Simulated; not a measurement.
## V_O-Si_P in AlPO4 (P3_121): charge-transition levels and formation energies

Charge states of V_O-Si_P in AlPO4 (P3_121), set against the band edges. Model: a cell of 72 host atoms with 1 site emptied and Si put on another atom's site.

Method: place-levels on PBEsol runs: charge-transition levels and formation energies with image-charge correction and potential alignment at the atomic sites.

### 1. The starting structure

The cell holds 71 atoms: 12 Al, 11 P, 47 O and 1 Si. Its edges and angles: a = 9.958 Å, b = 9.958 Å, c = 11.022 Å, α = 90.0°, β = 90.0°, γ = 120.0°. It derives from AlPO4 (space group P3_121). Nearest the centre at fractional (0.738, 0.707, 0.449): Si60 at 0.76 Å, O62 at 1.92 Å, O71 at 1.93 Å, O64 at 1.94 Å, Al55 at 2.40 Å, O44 at 3.15 Å, Al37 at 3.20 Å, O65 at 3.41 Å.

As a file:

```xyz
71
Lattice="9.9577 0.0000 0.0000 -4.9788 8.6236 0.0000 0.0000 0.0000 11.0222" Properties=species:S:1:pos:R:3 pbc="T T T"
Al    2.3260    0.0000    3.6741
Al   -1.1630    2.0144    7.3481
Al    1.3264    2.2975    0.0000
P     2.3267    0.0000    9.1851
P    -1.1634    2.0150    1.8370
P     1.3261    2.2968    5.5111
O     0.2493    1.7871    1.2808
O     0.8171    3.6341    4.9548
O    -1.0664    3.2024    8.6289
O     2.7387    2.5247    6.0673
O     3.3066    0.6777    2.3933
O     1.4230    1.1094    9.7414
O     1.3434    1.2550    4.3815
O     3.2202    0.5360    8.0555
O     2.9046    2.5208    0.7074
O    -1.1460    3.0568    2.9666
O     0.7308    3.7758   10.3148
O     0.4151    1.7910    6.6407
Al   -0.1634    4.3118    3.6741
Al   -3.6524    6.3262    7.3481
Al   -1.1630    6.6093    0.0000
P    -0.1627    4.3118    9.1851
P    -3.6528    6.3268    1.8370
P    -1.1634    6.6086    5.5111
O    -2.2402    6.0989    1.2808
O    -1.6723    7.9459    4.9548
O    -3.5558    7.5142    8.6289
O     0.2493    6.8365    6.0673
O     0.8171    4.9895    2.3933
O    -1.0664    5.4212    9.7414
O    -1.1460    5.5668    4.3815
O     0.7308    4.8478    8.0555
O     0.4151    6.8326    0.7074
O    -3.6354    7.3686    2.9666
O    -1.7586    8.0877   10.3148
O    -2.0743    6.1028    6.6407
Al    7.3048    0.0000    3.6741
Al    3.8159    2.0144    7.3481
Al    6.3053    2.2975    0.0000
P     7.3056    0.0000    9.1851
P     3.8155    2.0150    1.8370
P     6.3049    2.2968    5.5111
O     5.2281    1.7871    1.2808
O     5.7960    3.6341    4.9548
O     3.9124    3.2024    8.6289
O     7.7175    2.5247    6.0673
O     8.2854    0.6777    2.3933
O     6.4019    1.1094    9.7414
O     6.3223    1.2550    4.3815
O     8.1991    0.5360    8.0555
O     7.8834    2.5208    0.7074
O     3.8329    3.0568    2.9666
O     5.7097    3.7758   10.3148
O     5.3940    1.7910    6.6407
Al    4.8154    4.3118    3.6741
Al    1.3264    6.3262    7.3481
Al    3.8159    6.6093    0.0000
P     4.8161    4.3118    9.1851
P     1.3261    6.3268    1.8370
Si    3.8155    6.6086    5.5111
O     2.7387    6.0989    1.2808
O     3.3066    7.9459    4.9548
O     1.4230    7.5142    8.6289
O     5.2281    6.8365    6.0673
O     5.7960    4.9895    2.3933
O     3.9124    5.4212    9.7414
O     5.7097    4.8478    8.0555
O     5.3940    6.8326    0.7074
O     1.3434    7.3686    2.9666
O     3.2202    8.0877   10.3148
O     2.9046    6.1028    6.6407
```

Screening for the image-charge correction: ε∞ = (2.41, 2.41, 2.45), ε0 = 4.71, computed on the host (DFPT, PBEsol).

The cell's shortest repeat is 10.0 Å.

### 2. What was run first

Levels follow from differences of total energies between charge states, each relaxed by itself.

Each atom starts 0.03 Å or so off its site in a random direction. Forces are taken at the zone centre alone. The cell holds 1 electron more than the neutral one, with a uniform background that keeps it neutral on the whole.

One of the inputs; charge, spin and start change from state to state.

Input file qm1.relax/input.yaml:

```yaml
crystal:
  lattice:
    - [4.9788425, 3.0e-08, 0.0]
    - [-2.48942127, 4.31180407, 0.0]
    - [0.0, 0.0, 11.02217138]
  atoms:
    - { symbol: Al, position: [0.46717172, 0.0, 0.33333333] }
    - { symbol: Al, position: [0.0, 0.46717172, 0.66666667] }
    - { symbol: Al, position: [0.53282828, 0.53282828, 0.0] }
    - { symbol: P, position: [0.46732054, 0.0, 0.83333333] }
    - { symbol: P, position: [0.0, 0.46732054, 0.16666667] }
    - { symbol: P, position: [0.53267946, 0.53267946, 0.5] }
    - { symbol: O, position: [0.25729461, 0.41445916, 0.11620082] }
    - { symbol: O, position: [0.58554084, 0.84283545, 0.44953416] }
    - { symbol: O, position: [0.15716455, 0.74270539, 0.78286749] }
    - { symbol: O, position: [0.84283545, 0.58554084, 0.55046584] }
    - { symbol: O, position: [0.74270539, 0.15716455, 0.21713251] }
    - { symbol: O, position: [0.41445916, 0.25729461, 0.88379918] }
    - { symbol: O, position: [0.41536403, 0.29106463, 0.3975139] }
    - { symbol: O, position: [0.70893537, 0.1242994, 0.73084723] }
    - { symbol: O, position: [0.8757006, 0.58463597, 0.06418057] }
    - { symbol: O, position: [0.1242994, 0.70893537, 0.26915277] }
    - { symbol: O, position: [0.58463597, 0.8757006, 0.93581943] }
    - { symbol: O, position: [0.29106463, 0.41536403, 0.6024861] }
  supercell: [2, 2, 1]
  defects: [{ vacancy: 66 }, { substitution: { at: 59, symbol: Si } }]
total_charge: -1
basis:
  ecutwfc: 420
  xc_grid: 2
hamiltonian:
  xc: pbesol
kpoints:
  mp_grid: { grid: [1, 1, 1] }
scf:
  occupations: { method: fixed }
  max_iter: 100
output:
  forces: true
  charged_corrections:
    epsilon: [2.41, 2.41, 2.45]
    static_epsilon: 4.71
    defect_position: [0.737653, 0.706985, 0.448648]
relax:
  f_tol: 0.02
  max_steps: 80
  random_displacement: { amplitude: 0.03, seed: 9137 }
checkpoint:
  write: "../qm1.relax.run"
  compress: false
  write_wavefunctions: true
  write_every: 100000
```

Run with:

```sh
$ dft run input.yaml --threads 4 --pin off --max-ram 6594MiB --backend cpu --events-out ev --progress --plain --runs-dir out
```

The relaxed structure is kept and the sampling changed to a 2×2×2 shifted mesh.

The run of this state that the levels use, under PBEsol:

Input file qm1.point/input.yaml:

```yaml
crystal:
  checkpoint: "../qm1.relax.run"
  host: checkpoint
total_charge: -1
basis:
  ecutwfc: 420
  xc_grid: 2
hamiltonian:
  xc: pbesol
kpoints:
  mp_grid: { grid: [2, 2, 2], shift: [0.5, 0.5, 0.5] }
scf:
  occupations: { method: fermi_dirac, width: 0.01 }
  max_iter: 100
output:
  forces: true
  eigenvalues: true
  charged_corrections:
    epsilon: [2.41, 2.41, 2.45]
    static_epsilon: 4.71
    defect_position: [0.737653, 0.706985, 0.448648]
  eigenstates: { localisation: true }
  populations: true
  band_densities: [{ bands: [v1, v1] }, { bands: [c1, c1] }]
  write_density: true
  write_potential: true
  volumetric_format: npy
checkpoint:
  read: "../qm1.relax.run"
  write: "../qm1.point.run"
  compress: false
  write_wavefunctions: false
  write_every: 100000
```

Relaxations under PBEsol at the zone centre alone; times on 4 threads of Arm Neoverse V1, shared host:

```tsv
charge	moment (μB)	occupations	outcome	steps	largest displacement against the far atoms (Å)	time
−1	0	fixed	converged	9	0.40	44 s
−1	2	fixed	converged	9	0.47	93 s
0	1	fixed	converged	9	0.41	96 s
+1	0	fixed	converged	16	1.43	80 s
+1	2	fixed	not converged	-	-	80 s
+1	2	fermi-dirac	converged	10	0.47	2.8 min
+2	1	fixed	not converged	-	-	83 s
+2	1	fermi-dirac	converged	16	1.48	5.4 min
```

Single points under PBEsol at a 2×2×2 shifted mesh; times on 4 threads of Arm Neoverse V1, shared host:

```tsv
charge	moment (μB)	occupations	outcome	time
−1	0	fermi-dirac	converged	80 s
−1	2	fermi-dirac	converged	3.6 min
0	1	fermi-dirac	converged	2.9 min
+1	0	fermi-dirac	converged	75 s
+1	2	fermi-dirac	converged	3.6 min
+2	1	fermi-dirac	converged	4.2 min
```

Distances (Å) from the ideal centre to the nearest atoms after relaxation with PBEsol:

```tsv
charge	moment (μB)	1.	2.	3.	4.	5.	6.
−1	0	Si 0.49	O 1.69	O 1.86	O 2.01	Al 2.13	Al 3.17
−1	2	Si 0.69	O 1.69	O 1.89	O 1.99	Al 2.33	O 3.19
0	1	Si 0.71	O 1.72	O 1.90	O 1.99	Al 2.33	O 3.18
+1	0	O 2.08	Si 2.11	O 2.34	O 2.60	O 2.86	Al 3.39
+1	2	Si 0.65	O 1.67	O 1.88	O 1.97	Al 2.38	O 3.20
+2	1	O 2.07	Si 2.14	O 2.30	O 2.63	O 2.82	Al 3.35
```

### 3. Levels against the band edges, PBEsol

A charged cell interacts with its images and the background, and its potential has another zero than the host's. place-levels removes the first by a point-charge model, screened by the static dielectric constant since the ions have relaxed around the charge, and the second by comparing potentials at atoms far from the defect.

The host is a run of the defect-free crystal in the same cutoffs, grids and k-points, so that basis and sampling errors cancel in part in the differences. The host is run in a cell of 18 atoms on a matching mesh. Its band edges are searched through the zone by a band path, so the gap is smaller than, or equal to, that on the mesh. Chemical potentials are energies per atom of O (O2 molecule), P (black phosphorus) and Si (diamond), run with the same functional and cutoff.

Input file levels.point.yaml:

```yaml
host:
  run: host.point.run
states: [qm1.point.run, qm1_M2.point.run, q0_M1.point.run, qp1.point.run, qp1_M2.point.run, qp2_M1.point.run]
geometry_from:
  qm1.point.run: qm1.relax.run
  qm1_M2.point.run: qm1_M2.relax.run
  q0_M1.point.run: q0_M1.relax.run
  qp1.point.run: qp1.relax.run
  qp1_M2.point.run: qp1_M2.relax_smeared.run
  qp2_M1.point.run: qp2_M1.relax_smeared.run
  host.point.run: host.relax.run
chemical_potentials:
  O:
    energy: -558.282649
    dataset: "<sha256 of the dataset>"
  P:
    energy: -740.035931
    dataset: <sha256 of the dataset>
  Si:
    energy: -621.491642
    dataset: "<sha256 of the dataset>"
```

Run with:

```sh
$ dft place-levels levels.point.yaml -- --threads 4 --pin off --max-ram 6594MiB
```

Numbers of over 12 decimals in the logs are rounded to 6 here.

The program printed:

```text
[... repeated set-up lines and file paths are left out, and long positions are rounded to six places ...]
(+2/+1) 0.000 eV above the valence edge (-0.642 eV without the band-filling correction), 5.664 eV under the conduction edge
(+1/0) 3.526 eV above the valence edge, 2.138 eV under the conduction edge; not on the lower envelope
(0/-1) 2.560 eV above the valence edge, 3.104 eV under the conduction edge; not on the lower envelope
(+1/-1) 3.043 eV above the valence edge, 2.621 eV under the conduction edge: charges between them are lowest nowhere
formation energy of charge +2: +1.748 eV with the Fermi level at the valence edge
formation energy of charge +1: +1.748 eV with the Fermi level at the valence edge
formation energy of charge 0: +5.274 eV with the Fermi level at the valence edge
formation energy of charge -1: +7.834 eV with the Fermi level at the valence edge
  edges by pbesol, gap 5.664 eV; the host is sampled to repeats of 19.92 Å
  the defect's cells are sampled to repeats of 19.92 Å, like sampling
  charge +2: -41490.6109 eV with its correction of +0.744 eV, at epsilon 4.71, aligned at sites: -0.5097 eV, mean over 30 atomic sites at or beyond 4.98 Å from the defect at [0.7377, 0.7070, 0.4486], with +0.024908 for the charge's moments and without [...]
  states[5] (qp2_M1.point.run): levels filled in part (TS 0.008 eV): its energy is of no whole electron's
  charge +1: -41489.2357 eV with its correction of +0.116 eV, at epsilon 4.71, aligned at sites: -0.3250 eV, mean over 30 atomic sites at or beyond 4.98 Å from the defect at [0.7377, 0.7070, 0.4486], with +0.021415 for the charge's moments and without [...]
  charge 0: +0.000 eV for its dipole among its images, +0.004 omitted
  charge -1: -41479.1150 eV with its correction of +0.484 eV, at epsilon 4.71, aligned at sites: -0.0428 eV, mean over 30 atomic sites at or beyond 4.98 Å from the defect at [0.7377, 0.7070, 0.4486], with +0.000000 for the charge's moments and without [...]
  charge +1: states[4] (qp1_M2.point.run) stands 3.765 eV higher, with a moment of 2.00 μB against 0.00
  states[4] (qp1_M2.point.run): levels filled in part (TS 0.006 eV): its energy is of no whole electron's
  charge -1: states[1] (qm1_M2.point.run) stands 3.909 eV higher, with a moment of 2.00 μB against 0.00
  of states[5] (qp2_M1.point.run): how wide its charge is, is not read beside other atoms or cores, and a band state would take no correction. [...]
  of states[3] (qp1.point.run): how wide its charge is, is not read beside other atoms or cores, and a band state would take no correction. [...]
  of states[2] (q0_M1.point.run): its displacements don't fall off away from the defect: farther atoms stand 0.049 Å off the host's places. [...]
  of states[0] (qm1.point.run): how wide its charge is, is not read beside other atoms or cores, and a band state would take no correction. [...]
  of states[4] (qp1_M2.point.run): how wide its charge is, is not read beside other atoms or cores, and a band state would take no correction. [...]
  of states[1] (qm1_M2.point.run): how wide its charge is, is not read beside other atoms or cores, and a band state would take no correction. [...]
```

The job ended after 0.4 s (4 threads of Arm Neoverse V1, shared host).

Levels between the charges placed, in eV above the valence top:

```tsv
	gap (eV)	(+2/+1)	(+1/0)	(0/−1)
PBEsol	5.66	0.00	3.53	2.56
```

Corrections by state:

```tsv
charge	moment (μB)	image terms and alignment (eV)	band filling (eV)	ε used	over the lowest of its charge, as the program ranks them, band filling apart (eV)
+2	1.0	0.744	-0.642	4.71	0.000
+1	0.0	0.116	-	4.71	0.000
0	1.0	0.000	-	-	0.000
−1	0.0	0.484	-	4.71	0.000
+1	2.0	0.163	-	4.71	3.765
−1	2.0	0.367	-	4.71	3.909
```

From the program's caveats on the states, each cut to its opening words:

- charge +2 (1 μB), +1, −1, +1 (2 μB), −1 (2 μB): how wide its charge is, is not read beside other atoms or cores, and a band state would take no correction
- charge +2 (1 μB): a band-filling correction moves a carrier to the host's band edge, which changes its energy by -0.642 eV
- charge +2 (1 μB): the far atoms show a dipole or second moment of the defect's charge, for which the correction takes or leaves out 0.442 eV: further moments aren't read, and [...]
- charge +2 (1 μB): its sublattices stand up to 0.3157 Å off the host's, which by the two runs' forces adds about +0.01 eV to its energy against the host's, and moves the band [...]
- charge +1: its alignment with the host at atomic sites is doubtful: the mean over the far sites moves by -0.1080 eV from their farther parts to their nearer, more than [...]
- charge +1: the far atoms show a dipole or second moment of the defect's charge, for which the correction takes or leaves out 0.438 eV: further moments aren't read, and [...]
- charge 0 (1 μB): its displacements don't fall off away from the defect: farther atoms stand 0.049 Å off the host's places
- charge −1: its displacements don't fall off away from the defect: farther atoms stand 0.06 Å off the host's places
- charge +1 (2 μB): its displacements don't fall off away from the defect: farther atoms stand 0.057 Å off the host's places
- charge +1 (2 μB): its moments are held at its close (magnetization.spin_locking), by a field of 0.680 eV a Bohr magneton, and its energy and levels are of the state that this [...]
- charge −1 (2 μB): its alignment with the host at atomic sites is doubtful: the mean over the far sites moves by -0.0927 eV from their farther parts to their nearer, more than [...]
- charge −1 (2 μB): its displacements don't fall off away from the defect: farther atoms stand 0.056 Å off the host's places
- charge −1 (2 μB): its moments are held at its close (magnetization.spin_locking), by a field of 1.650 eV a Bohr magneton, and its energy and levels are of the state that this [...]

Chemical potentials of the elements' reference phases, run alike. Formation energies (elemental references), with the Fermi level at the valence top and at the conduction bottom (gap 5.66 eV):

```tsv
charge	at valence top (eV)	at conduction bottom (eV)	correction included (eV)
+2	1.75	13.08	0.10
+1	1.75	7.41	0.12
0	5.27	5.27	0.00
−1	7.83	2.17	0.48
```

```
Fermi level (eV)  lowest formation energy (eV)
            0.00                          1.75
            0.51                          2.26
            1.03                          2.78
            1.54                          3.29
            2.06                          3.81
            2.57                          4.32
            3.09                          4.74
            3.61                          4.23
            4.12                          3.71
            4.63                          3.20
            5.15                          2.68
            5.66                          2.17
```

The lowest state changes at 0.00 eV (+2/+1) and 3.04 eV (+1/−1) above the valence top. The step +1/−1 skips a computed charge state: negative-U behaviour.

### 4. What a wrong or other choice does

In this try the input is made faulty on purpose, to show what that does.

Another version of the file is tried.

levels.try1.yaml is levels.point.yaml with these lines changed:

```diff
+defect_position:
+  qm1.point.run: [0.9877, 0.957, 0.6986]
+  qm1_M2.point.run: [0.8577, 0.827, 0.5686]
+  qp1.point.run: [0.9877, 0.957, 0.6986]
+  qp1_M2.point.run: [0.2377, 0.207, 0.9486]
+  qp2_M1.point.run: [0.9877, 0.957, 0.6986]
```

Run with:

```sh
$ dft place-levels levels.try1.yaml -- --threads 4 --pin off --max-ram 6594MiB
```

The program printed:

```text
Error: states: the alignment at the far atoms does not stand for every charged run (states[0] (qm1.point.run): no potential alignment: what the cell's atoms and the host's sites leave over but for strayed atoms and the sites that these left (strays included: [...]
```

Wall time 0.38 s (4 threads of Arm Neoverse V1, shared host).

The change: the charge placed away from the defect.

No levels were formed: the file was rejected.

### 5. Results

* gap of the host: 5.66 eV (PBEsol)
* level (plus 2/plus 1): 0.00 eV above the valence top (-0.64 eV above the valence top without the band-filling term)
* level (plus 1/0): 3.53 eV above the valence top, not a change between lowest states
* level (0/minus 1): 2.56 eV above the valence top, not a change between lowest states
* level (plus 1/minus 1): 3.04 eV above the valence top
* lowest of the charges placed, just above the valence top (0.02 eV): +1
* lowest of the charges placed, just below the conduction bottom (0.02 eV): −1
* lowest formation energy at mid-gap of the charges run, elemental references: 4.58 eV

In words: Of the charges placed (−1, 0, +1 and +2), the lowest changes at 3.04 eV (+1/−1) above the valence top, in a gap of 5.66 eV. (+1/−1) passes over charge 0, which lies 0.48 eV above the two there; a lower structure or spin state of it, if missed, would change that. Charges below −1 were not placed, so these runs say nothing of levels that involve them. States placed: +2 at 1 μB; +1 at 0 μB and 2 μB; 0 at 1 μB; −1 at 0 μB and 2 μB. Other spin states or structures, where not listed, weren't placed. The program finds carriers beyond a band edge of the host and adds a band-filling term at charge +2 (-0.64 eV); steps to such a charge show no bound level, and a defect level inside a band would be read the same way. Si is taken at its element; compounds, which aren't counted here, bound the chemical potentials and would shift these formation energies. The program doubts the alignment of potentials for at least one state, a sign that the cell is small. Keep in mind: PBEsol makes the gap too small and tends to spread out bound carriers; where a gas molecule sets a chemical potential or the host's formation energy, its binding is uncorrected; force components of up to 0.18 eV/Å remain in a run at the final settings.

[Logs are printed without paths, hosts, clocks, repeated set-up lines and the standing remarks that a program may print on its own settings, such as how far it seeks lower states.]

[Hosts, paths, dates, database ids (printed as entryN), source tags and the programs' standing remarks are cut or masked in the printed files.]

[Where a table of states has a column of steps, it counts the stored structures, which are thinned; the runs took as many ionic steps or more.]

[A defect's name tells the site on which it was built; relaxed atoms can leave that site.]

[For some hosts the program warned that the k-mesh of the response run may be too coarse for force constants and the static dielectric constant; such warnings are not shown here.]
